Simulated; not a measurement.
# Meshes and cutoff for the phonons of BeSe (F-43m), part 3 of 3

Wanted: convergence of the phonons of BeSe (F-43m) against cost.

DFT LDA, scalar-relativistic, plane waves, PAW; PAW set soft_1.

So far, highest frequency on the path or at a solved wavevector (cm⁻¹): 622 in steps 3, 4, 10 and 11. The relaxed cell has a = 5.081 Å (conventional setting).

The database entry behind the starting cell differs from later determinations by our own check (about 1.3 % short), so it need not match the best structure at ambient conditions.

## Step 13: The series together

Times are for 4 threads of AMD EPYC 7R13 (Zen 3), shared host. Results by setting:

```csv
no.,k-mesh,lowest mode on the q mesh (acoustic modes at Γ apart) (cm⁻¹),highest frequency on the path or at a solved wavevector (cm⁻¹),time,memory (GiB)
1,8×8×8,99.15,622.1,12 s,0.57
2,12×12×12,99.21,622.1,31 s,0.95
3,18×18×18,99.22,622.0,73 s,2.1
```

The phonon density of states has structure finer than the step of the table below, so its rows give means over 25 cm⁻¹, whole bins alone (the curve runs from 2.5 to 622 cm⁻¹). Peaks (cm⁻¹: height): 8×8×8 137.5: 0.0273, 207.5: 0.0515, 512.5: 0.0622, 582.5: 0.0343; 12×12×12 137.5: 0.0273, 207.5: 0.0515, 512.5: 0.0623, 582.5: 0.0341; 18×18×18 137.5: 0.0273, 207.5: 0.0515, 512.5: 0.0623, 582.5: 0.0341.

The runs together. The phonon density of states by wavenumber; means over each step; values in 1/cm⁻¹/cell:

| wavenumber (cm⁻¹) | 8×8×8 | 12×12×12 | 18×18×18 |
| --- | --- | --- | --- |
| 25 | 6.7e-4 | 6.7e-4 | 6.7e-4 |
| 50 | 0.00284 | 0.00283 | 0.00283 |
| 75 | 0.00766 | 0.00764 | 0.00764 |
| 100 | 0.0206 | 0.0205 | 0.0205 |
| 125 | 0.0266 | 0.0266 | 0.0266 |
| 150 | 0.0199 | 0.0199 | 0.0199 |
| 175 | 0.0116 | 0.0116 | 0.0116 |
| 200 | 0.0234 | 0.0234 | 0.0234 |
| 225 | 0.00674 | 0.00676 | 0.00676 |
| 250 | 0 | 0 | 0 |
| 275 | 0 | 0 | 0 |
| 300 | 0 | 0 | 0 |
| 325 | 0 | 0 | 0 |
| 350 | 0 | 0 | 0 |
| 375 | 0 | 0 | 0 |
| 400 | 0 | 0 | 0 |
| 425 | 0 | 0 | 0 |
| 450 | 0 | 0 | 0 |
| 475 | 0.00698 | 0.00700 | 0.00700 |
| 500 | 0.0407 | 0.0408 | 0.0408 |
| 525 | 0.0303 | 0.0303 | 0.0302 |
| 550 | 0.00563 | 0.00563 | 0.00564 |
| 575 | 0.0250 | 0.0250 | 0.0250 |
| 600 | 0.0102 | 0.0102 | 0.0102 |

The runs together, line C_V. The C_V, 8×8×8 = 12×12×12 = 18×18×18 by temperature:

| temperature (K) | C_V, 8×8×8 = 12×12×12 = 18×18×18 (J/mol-atom/K) |
| --- | --- |
| 0 | 0 |
| 50 | 4.03 |
| 100 | 9.10 |
| 150 | 12.6 |
| 200 | 15.5 |
| 250 | 17.7 |
| 300 | 19.4 |
| 350 | 20.6 |
| 400 | 21.4 |
| 450 | 22.1 |
| 500 | 22.6 |
| 550 | 22.9 |
| 600 | 23.2 |
| 650 | 23.5 |
| 700 | 23.7 |
| 750 | 23.8 |
| 800 | 23.9 |
| 850 | 24.1 |
| 900 | 24.2 |
| 950 | 24.2 |
| 1000 | 24.3 |

## Step 14: Another cutoff, cutoff 170 eV, q mesh 2×2×2

The cutoff is set to 170 eV on a small fixed q mesh.

Contents of input.yaml:

```yaml
crystal:
  lattice:
    - [0.0, 2.5406215856, 2.5406215856]
    - [2.5406215856, 0.0, 2.5406215856]
    - [2.5406215856, 2.5406215856, 0.0]
  atoms:
    - { symbol: Be, position: [0.0, 0.0, 0.0] }
    - { symbol: Se, position: [0.25, 0.25, 0.25] }
kpoints:
  mp_grid: { grid: [12, 12, 12] }
hamiltonian:
  xc: lda
  pseudopotentials: { kind: paw, paw: { folder: soft_1 }, xc_functional: pbe }
scf:
  occupations: { method: fixed }
output:
  eigenvalues: true
phonons:
  method: dfpt
  qmesh: [2, 2, 2]
  temperatures: { t_max: 1000, t_step: 50 }
  qpath:
    path:
      - [[0.0, 0.0, 0.0], [-0.5, -0.5, 0.0], [-0.375, -0.375, 0.25]]
      - [[-0.375, 0.0, 0.375], [0.0, 0.0, 0.0], [0.0, 0.0, 0.5], [-0.5, -0.25, 0.25], [-0.5, -0.5, 0.0]]
    npoints: 10
basis:
  ecutwfc: 170
```

Command:

```
> dft run input.yaml --threads 4 --pin off --max-ram 10240MiB --backend cpu --events-out ev --progress --plain --runs-dir out
```

Numbers of over 12 decimals in the logs are rounded to 6 here.

The log of the run:

```text
Warning: basis.ecutwfc = 170 eV is below the records' recommended 420 eV, and the density's cutoff is lower with it unless basis.ecutrho_ratio is high enough to keep the records' density cutoff: compare with a run at a higher cutoff
[...]
Crystal: 2 atoms, lattice volume = 32.798 Å³
Basis set: ecut = 170 eV, 169 PW (Γ), exchange–correlation on 32×32×32 points (8 copies of the dense FFT grid, shifted against one another)
Bands: 13, of which v1, the nominal top of the filled ones, is band 9 counted from 1 (8 counted from 0)
Symmetry: 24 space group operations
k-points: 72 of 1728 (time reversal used)
[...]
SCF iter   8: F=-5464.339638 eV  HF=-5464.339638 eV  |F-HF|=9.09e-13  |Δ(HF+E_count)|=  1.82e-12  Δρ=4.81e-8  dr2=3.49e-13  ethr=1.00e-12  ⟨swp⟩=5.0  Hψ=3434  notcnv=0
SCF 1 converged in 8 iterations: F = -5464.339638 eV  dr2 = 3.49e-13
[...]
k-points: 280 of 1728 (irreducible under 4 space group operations, time reversal used)
[...]
SCF iter   3: F=-5464.339638 eV  HF=-5464.339638 eV  |F-HF|=1.82e-12  |Δ(HF+E_count)|=  9.09e-13  Δρ=2.78e-8  dr2=1.45e-13  ethr=1.00e-12  ⟨swp⟩=1.0  Hψ=8400  notcnv=0
SCF 2 converged in 3 iterations: F = -5464.339638 eV  dr2 = 1.45e-13
[...]
SCF converged after 8 iterations
Free energy (F): -5464.339638 eV
[...]
Internal energy: -5464.339638 eV  (E = F + TS)
E sigma→0 (E₀):  -5464.339638 eV
Fermi energy:    6.574718 eV
[...]
--- Band table (eV; the first three rows and the last of 72) ---
  k-point 0: bands = [... 5 lower, -7.4615, 6.5747, 6.5747, 6.5747, 11.0447, 11.9086, 11.9086, 11.9086]
  k-point 1: bands = [... 5 lower, -7.3908, 5.8996, 6.4747, 6.4747, 11.2694, 12.0791, 12.0791, 12.3800]
  k-point 2: bands = [... 5 lower, -7.1828, 4.5449, 6.2312, 6.2312, 11.3555, 12.4747, 12.4747, 13.7246]
  k-point 71: bands = [... 5 lower, -5.5862, 2.2499, 2.6854, 3.2134, 12.8430, 14.0078, 14.3672, 15.2193]
[...]
ASR residual: 2.642e-5 → 0.000e0 eV/Å²; symmetrization residual: 6.146e-7 eV/Å²
  ASR residual per site (eV/Å²): 5.99e-7 2.64e-5
  Γ frequencies (cm⁻¹): 0.00 0.00 0.00 519.62 519.62 519.62
  Unit cell's response to a homogeneous field, on a k mesh of 12×12×12: 1 representative field direction (Σ response iterations 6)
  ε∞ (high-frequency dielectric tensor):
        5.724197     0.000000     0.000000
       -0.000000     5.724197     0.000000
        0.000000    -0.000000     5.724197
  ε⁰ (static dielectric tensor): not given — the deck does not say what the cell's rigid motions are, and on a molecule in a box or a wire the rigid rotations would enter the sum over the modes at Γ. For a crystal or a slab, whose only rigid motions are the translations, set phonons.rigid_motions: translations.
  Born effective charges Z* (e; rows j = field, columns β = displacement):
    site 0:
         1.53183   -0.00000    0.00000
        -0.00000    1.53183   -0.00000
         0.00000   -0.00000    1.53183
    site 1:
        -1.53183    0.00000   -0.00000
         0.00000   -1.53183    0.00000
        -0.00000    0.00000   -1.53183
  Z* charge neutrality: 1.794e-5 e pre-enforcement
[...]
optical modes at Γ without the LO–TO term, one row a degenerate level:
      ω (cm⁻¹)  modes    IR ((D/Å)²/amu)
        519.62      3            20.0775
  optical modes at Γ + LO–TO along q̂ = [1.0000, 0.0000, 0.0000]:
      ω (cm⁻¹)  modes    IR ((D/Å)²/amu)
        519.62      2            13.3850
        588.25      1             6.6925
  optical modes at Γ + LO–TO along q̂ = [0.0000, 1.0000, 0.0000]:
      ω (cm⁻¹)  modes    IR ((D/Å)²/amu)
        519.62      2            13.3850
        588.25      1             6.6925
  optical modes at Γ + LO–TO along q̂ = [0.0000, 0.0000, 1.0000]:
      ω (cm⁻¹)  modes    IR ((D/Å)²/amu)
        519.62      2            13.3850
        588.25      1             6.6925
--- Phonons (arbitrary-q DFPT): 3 irreducible q on the 2×2×2 mesh ---
[...]
interpolated dispersion: 63 rows × 6 modes
[...]
zero-point energy: 0.115694 eV/cell   skipped modes (ω ≤ 0): 134, of them read as no rigid motion or as one in doubt: 131 (3.347e-1 modes/cell left out, lowest -43.11 cm⁻¹)   left out of the sums: 5.58e-2 of the cell's modes: C_V's classical limit lies that fraction below 3 k_B per atom; for a crystal, a wire or a layer, F and S can be off by more, and a phonons.interpolated_qmesh denser along its periods is the remedy for the sampling
```

Elapsed: 10 s, on 4 threads of AMD EPYC 7R13 (Zen 3), shared host; peak memory 0.66 GiB; 33 s of CPU time.

The run finished; it serves as a test, and its numbers are not taken as the result.

## Step 15: Another cutoff, cutoff 230 eV, q mesh 2×2×2

The cutoff is set to 230 eV on a small fixed q mesh.

input.yaml: that of step 14 with these lines changed.

```diff
@@ -27,2 +27,2 @@
 basis:
-  ecutwfc: 170
+  ecutwfc: 230
```

The log of the run:

```text
[...]
Crystal: 2 atoms, lattice volume = 32.798 Å³
Basis set: ecut = 230 eV, 259 PW (Γ), exchange–correlation on 36×36×36 points (8 copies of the dense FFT grid, shifted against one another)
Bands: 13, of which v1, the nominal top of the filled ones, is band 9 counted from 1 (8 counted from 0)
Symmetry: 24 space group operations
k-points: 72 of 1728 (time reversal used)
[...]
SCF iter   1: F=—  HF=-5472.390153 eV  |F-HF|=—  |Δ(HF+E_count)|=         —  Δρ=3.97e-2  dr2=5.02e-1  ethr=3.10e-3  ⟨swp⟩=4.6  Hψ=4670  notcnv=0  defer=123
[...]
SCF iter   8: F=-5472.084305 eV  HF=-5472.084305 eV  |F-HF|=9.09e-13  |Δ(HF+E_count)|=  8.37e-11  Δρ=9.03e-8  dr2=2.11e-12  ethr=1.00e-12  ⟨swp⟩=5.9  Hψ=4163  notcnv=0
SCF 1 converged in 8 iterations: F = -5472.084305 eV  dr2 = 2.11e-12
[...]
k-points: 280 of 1728 (irreducible under 4 space group operations, time reversal used)
[...]
SCF iter   3: F=-5472.084305 eV  HF=-5472.084305 eV  |F-HF|=4.73e-11  |Δ(HF+E_count)|=  6.64e-11  Δρ=2.59e-7  dr2=1.39e-11  ethr=1.00e-12  ⟨swp⟩=2.0  Hψ=7280  notcnv=0
SCF 2 converged in 3 iterations: F = -5472.084305 eV  dr2 = 1.39e-11
[...]
SCF converged after 8 iterations
Free energy (F): -5472.084305 eV
[...]
Internal energy: -5472.084305 eV  (E = F + TS)
E sigma→0 (E₀):  -5472.084305 eV
Fermi energy:    6.842708 eV
[...]
--- Band table (eV; the first three rows and the last of 72) ---
  k-point 0: bands = [... 5 lower, -7.2260, 6.8427, 6.8427, 6.8427, 11.2700, 11.8793, 11.8793, 11.8793]
  k-point 1: bands = [... 5 lower, -7.1605, 6.1423, 6.7351, 6.7351, 11.4193, 12.0486, 12.0486, 12.4450]
  k-point 2: bands = [... 5 lower, -6.9541, 4.7493, 6.4785, 6.4785, 11.4310, 12.4486, 12.4486, 13.8574]
  k-point 71: bands = [... 5 lower, -5.3004, 2.3592, 2.8310, 3.3641, 12.9632, 14.0240, 14.2263, 15.2111]
[...]
ASR residual: 5.465e-6 → 0.000e0 eV/Å²; symmetrization residual: 2.018e-6 eV/Å²
  ASR residual per site (eV/Å²): 5.47e-6 4.89e-6
  Γ frequencies (cm⁻¹): 0.00 0.00 0.00 523.72 523.72 523.72
[...]
ε∞ (high-frequency dielectric tensor):
        6.022142     0.000000     0.000000
       -0.000000     6.022142     0.000000
        0.000000     0.000000     6.022142
[...]
Born effective charges Z* (e; rows j = field, columns β = displacement):
    site 0:
         1.48806   -0.00000    0.00000
         0.00000    1.48806   -0.00000
        -0.00000   -0.00000    1.48806
    site 1:
        -1.48806    0.00000   -0.00000
        -0.00000   -1.48806    0.00000
         0.00000    0.00000   -1.48806
  Z* charge neutrality: 1.666e-5 e pre-enforcement
[...]
optical modes at Γ without the LO–TO term, one row a degenerate level:
      ω (cm⁻¹)  modes    IR ((D/Å)²/amu)
        523.72      3            18.9463
  optical modes at Γ + LO–TO along q̂ = [1.0000, 0.0000, 0.0000]:
      ω (cm⁻¹)  modes    IR ((D/Å)²/amu)
        523.72      2            12.6308
        585.21      1             6.3154
  optical modes at Γ + LO–TO along q̂ = [0.0000, 1.0000, 0.0000]:
      ω (cm⁻¹)  modes    IR ((D/Å)²/amu)
        523.72      2            12.6308
        585.21      1             6.3154
  optical modes at Γ + LO–TO along q̂ = [0.0000, 0.0000, 1.0000]:
      ω (cm⁻¹)  modes    IR ((D/Å)²/amu)
        523.72      2            12.6308
        585.21      1             6.3154
--- Phonons (arbitrary-q DFPT): 3 irreducible q on the 2×2×2 mesh ---
[...]
interpolated dispersion: 63 rows × 6 modes
[...]
```

The job ended after 18 s (4 threads; peak memory 0.63 GiB; 63 s of CPU time).

The run finished; it serves as a test, and its numbers are not taken as the result.

## Step 16: Another cutoff, cutoff 290 eV, q mesh 2×2×2

The cutoff is set to 290 eV on a small fixed q mesh.

input.yaml: that of step 15 with these lines changed.

```diff
@@ -27,2 +27,2 @@
 basis:
-  ecutwfc: 230
+  ecutwfc: 290
```

The log of the run:

```text
[...]
Crystal: 2 atoms, lattice volume = 32.798 Å³
Basis set: ecut = 290 eV, 339 PW (Γ), exchange–correlation on 40×40×40 points (8 copies of the dense FFT grid, shifted against one another)
Bands: 13, of which v1, the nominal top of the filled ones, is band 9 counted from 1 (8 counted from 0)
Symmetry: 24 space group operations
k-points: 72 of 1728 (time reversal used)
[...]
SCF iter   1: F=—  HF=-5473.262814 eV  |F-HF|=—  |Δ(HF+E_count)|=         —  Δρ=3.95e-2  dr2=5.11e-1  ethr=3.10e-3  ⟨swp⟩=4.4  Hψ=5044  notcnv=0  defer=125
[...]
SCF iter   8: F=-5473.076677 eV  HF=-5473.076677 eV  |F-HF|=1.82e-12  |Δ(HF+E_count)|=  1.31e-10  Δρ=9.65e-8  dr2=9.68e-13  ethr=1.00e-12  ⟨swp⟩=5.0  Hψ=5174  notcnv=0
SCF 1 converged in 8 iterations: F = -5473.076677 eV  dr2 = 9.68e-13
[...]
k-points: 280 of 1728 (irreducible under 4 space group operations, time reversal used)
[...]
SCF iter   2: F=-5473.076677 eV  HF=-5473.076677 eV  |F-HF|=9.09e-13  |Δ(HF+E_count)|=  3.39e-10  Δρ=7.60e-8  dr2=1.49e-12  ethr=1.00e-12  ⟨swp⟩=5.8  Hψ=14469  notcnv=0
SCF 2 converged in 2 iterations: F = -5473.076677 eV  dr2 = 1.49e-12
[...]
SCF converged after 8 iterations
Free energy (F): -5473.076677 eV
[...]
Internal energy: -5473.076677 eV  (E = F + TS)
E sigma→0 (E₀):  -5473.076677 eV
Fermi energy:    6.902895 eV
[...]
--- Band table (eV; the first three rows and the last of 72) ---
  k-point 0: bands = [... 5 lower, -7.1767, 6.9029, 6.9029, 6.9029, 11.3395, 11.8855, 11.8855, 11.8855]
  k-point 1: bands = [... 5 lower, -7.1047, 6.1994, 6.7957, 6.7957, 11.4675, 12.0597, 12.0597, 12.4778]
  k-point 2: bands = [... 5 lower, -6.8963, 4.7994, 6.5366, 6.5366, 11.4655, 12.4589, 12.4589, 13.9041]
  k-point 71: bands = [... 5 lower, -5.2316, 2.3895, 2.8696, 3.4028, 12.9833, 14.0401, 14.2003, 15.1608]
[...]
ASR residual: 5.750e-5 → 0.000e0 eV/Å²; symmetrization residual: 7.496e-8 eV/Å²
  ASR residual per site (eV/Å²): 6.33e-6 5.75e-5
  Γ frequencies (cm⁻¹): 0.00 0.00 0.00 521.44 521.44 521.44
[...]
ε∞ (high-frequency dielectric tensor):
        6.091415     0.000000    -0.000000
       -0.000000     6.091415     0.000000
        0.000000     0.000000     6.091415
[...]
Born effective charges Z* (e; rows j = field, columns β = displacement):
    site 0:
         1.48812   -0.00000    0.00000
         0.00000    1.48812   -0.00000
        -0.00000   -0.00000    1.48812
    site 1:
        -1.48812    0.00000   -0.00000
        -0.00000   -1.48812    0.00000
         0.00000    0.00000   -1.48812
  Z* charge neutrality: 3.359e-6 e pre-enforcement
[...]
optical modes at Γ without the LO–TO term, one row a degenerate level:
      ω (cm⁻¹)  modes    IR ((D/Å)²/amu)
        521.44      3            18.9479
  optical modes at Γ + LO–TO along q̂ = [1.0000, 0.0000, 0.0000]:
      ω (cm⁻¹)  modes    IR ((D/Å)²/amu)
        521.44      2            12.6319
        582.52      1             6.3160
  optical modes at Γ + LO–TO along q̂ = [0.0000, 1.0000, 0.0000]:
      ω (cm⁻¹)  modes    IR ((D/Å)²/amu)
        521.44      2            12.6319
        582.52      1             6.3160
  optical modes at Γ + LO–TO along q̂ = [0.0000, 0.0000, 1.0000]:
      ω (cm⁻¹)  modes    IR ((D/Å)²/amu)
        521.44      2            12.6319
        582.52      1             6.3160
--- Phonons (arbitrary-q DFPT): 3 irreducible q on the 2×2×2 mesh ---
[...]
interpolated dispersion: 63 rows × 6 modes
[...]
```

Wall time 20 s (4 threads); peak memory 0.68 GiB.

The run finished; it serves as a test, and its numbers are not taken as the result.

## Step 17: Another cutoff, cutoff 360 eV, q mesh 2×2×2

The cutoff is set to 360 eV on a small fixed q mesh.

input.yaml: that of step 16 with these lines changed.

```diff
@@ -27,2 +27,2 @@
 basis:
-  ecutwfc: 290
+  ecutwfc: 360
```

The log of the run:

```text
[...]
Crystal: 2 atoms, lattice volume = 32.798 Å³
Basis set: ecut = 360 eV, 531 PW (Γ), exchange–correlation on 48×48×48 points (8 copies of the dense FFT grid, shifted against one another)
Bands: 13, of which v1, the nominal top of the filled ones, is band 9 counted from 1 (8 counted from 0)
Symmetry: 24 space group operations
k-points: 72 of 1728 (time reversal used)
[...]
optical modes at Γ + LO–TO along q̂ = [0.0000, 1.0000, 0.0000]:
      ω (cm⁻¹)  modes    IR ((D/Å)²/amu)
        521.81      2            12.5643
        582.37      1             6.2821
  optical modes at Γ + LO–TO along q̂ = [0.0000, 0.0000, 1.0000]:
      ω (cm⁻¹)  modes    IR ((D/Å)²/amu)
        521.81      2            12.5643
        582.37      1             6.2821
--- Phonons (arbitrary-q DFPT): 3 irreducible q on the 2×2×2 mesh ---
[...]
interpolated dispersion: 63 rows × 6 modes
[...]
[key lines of the parts left out:]
SCF converged after 8 iterations
Free energy (F): -5473.140797 eV
Fermi energy:    6.907114 eV
```

Run time: 19 s. Hardware: 4 threads; peak memory 0.84 GiB.

The highest optical mode at the zone centre (no LO-TO term) is 521.8 cm⁻¹, -0.2 cm⁻¹ against the base run.

## Step 18: Another cutoff, cutoff 550 eV, q mesh 2×2×2

The cutoff is set to 550 eV on a small fixed q mesh.

input.yaml: that of step 17 with these lines changed.

```diff
@@ -27,2 +27,2 @@
 basis:
-  ecutwfc: 360
+  ecutwfc: 550
```

The log of the run:

```text
[...]
Crystal: 2 atoms, lattice volume = 32.798 Å³
Basis set: ecut = 550 eV, 941 PW (Γ), exchange–correlation on 60×60×60 points (8 copies of the dense FFT grid, shifted against one another)
Bands: 13, of which v1, the nominal top of the filled ones, is band 9 counted from 1 (8 counted from 0)
Symmetry: 24 space group operations
k-points: 72 of 1728 (time reversal used)
[...]
optical modes at Γ + LO–TO along q̂ = [0.0000, 1.0000, 0.0000]:
      ω (cm⁻¹)  modes    IR ((D/Å)²/amu)
        522.02      2            12.5653
        582.54      1             6.2827
  optical modes at Γ + LO–TO along q̂ = [0.0000, 0.0000, 1.0000]:
      ω (cm⁻¹)  modes    IR ((D/Å)²/amu)
        522.02      2            12.5653
        582.54      1             6.2827
--- Phonons (arbitrary-q DFPT): 3 irreducible q on the 2×2×2 mesh ---
[...]
interpolated dispersion: 63 rows × 6 modes
[...]
[key lines of the parts left out:]
SCF converged after 9 iterations
Free energy (F): -5473.143593 eV
Fermi energy:    6.906779 eV
```

Elapsed: 31 s, on 4 threads; peak memory 1.1 GiB; 1.9 min of CPU time.

Frequencies (cm⁻¹) solved at each irreducible wavevector; negative means imaginary. Frequencies by wavevector, by row:

| q in reciprocal lattice units | star | mode 1 | mode 2 | mode 3 | mode 4 | mode 5 | mode 6 |
| --- | --- | --- | --- | --- | --- | --- | --- |
| 0 0 0 | 1 | 0 | 0 | 0 | 522 | 522 | 522 |
| 0 0 -0.5 | 4 | 99.2 | 99.2 | 222 | 510.2 | 510.2 | 579.8 |
| 0 -0.5 -0.5 | 3 | 139.1 | 139.1 | 223.5 | 479.2 | 479.2 | 622.1 |

The highest optical mode at the zone centre (no LO-TO term) is 522.0 cm⁻¹, +0.0 cm⁻¹ against the base run.

## Step 19: Outcome

```json
{
 "mean frequency, q mesh 2×2×2": "339 cm⁻¹",
 "mean frequency, q mesh 3×3×3": "337 cm⁻¹",
 "mean frequency, q mesh 6×6×6": "336 cm⁻¹",
 "highest optical mode at the zone centre (no LO-TO term), k-mesh 4×4×4": "524 cm⁻¹",
 "highest optical mode at the zone centre (no LO-TO term), k-mesh 6×6×6": "522 cm⁻¹",
 "highest optical mode at the zone centre (no LO-TO term), k-mesh 8×8×8": "522 cm⁻¹",
 "highest optical mode at the zone centre (no LO-TO term), k-mesh 12×12×12": "522 cm⁻¹",
 "highest optical mode at the zone centre (no LO-TO term), k-mesh 18×18×18": "522 cm⁻¹",
 "highest optical mode at the zone centre (no LO-TO term), cutoff 170 eV": "520 cm⁻¹",
 "highest optical mode at the zone centre (no LO-TO term), cutoff 230 eV": "524 cm⁻¹",
 "highest optical mode at the zone centre (no LO-TO term), cutoff 290 eV": "521 cm⁻¹",
 "highest optical mode at the zone centre (no LO-TO term), cutoff 360 eV": "522 cm⁻¹",
 "highest optical mode at the zone centre (no LO-TO term), cutoff 550 eV": "522 cm⁻¹"
}
```

**Reading.** Over the whole q mesh series, coarse runs included, the mean frequency runs from 336.5 to 338.7 cm⁻¹; from 2×2×2 on it stays within 2.2 cm⁻¹ of the finest run (6×6×6), against a tolerance of 3.4. Over the whole k mesh series, coarse runs included, the lowest mode on the q mesh (acoustic modes at Γ apart) runs from 95.9 to 99.2 cm⁻¹; from 4×4×4 on all solved modes stay within 3.8 cm⁻¹ of the finest run (18×18×18), against a tolerance of 6.2. Over the whole cutoff series, coarse runs included, the lowest mode on the q mesh (acoustic modes at Γ apart) runs from -43.1 to 99.2 cm⁻¹; from 290 eV on all solved modes stay within 1.1 cm⁻¹ of the finest run (550 eV), against a tolerance of 6.2. All runs share the cell relaxed at the base settings, which is not exactly at rest under another k mesh or cutoff. The program warns that the interpolation holds no quadrupole term, so branches close to Γ can be off in this crystal. The PAW files were made for PBE and serve the other functionals too. These are harmonic frequencies at zero temperature: anharmonic shifts, linewidths and thermal expansion are left out.

[Logs are printed without paths, hosts, clocks, repeated set-up lines and the standing remarks that a program may print on its own settings, such as how far it seeks lower states.]

[Hosts, paths, dates, database ids (printed as entryN), source tags and the programs' standing remarks are cut or masked in the printed files.]
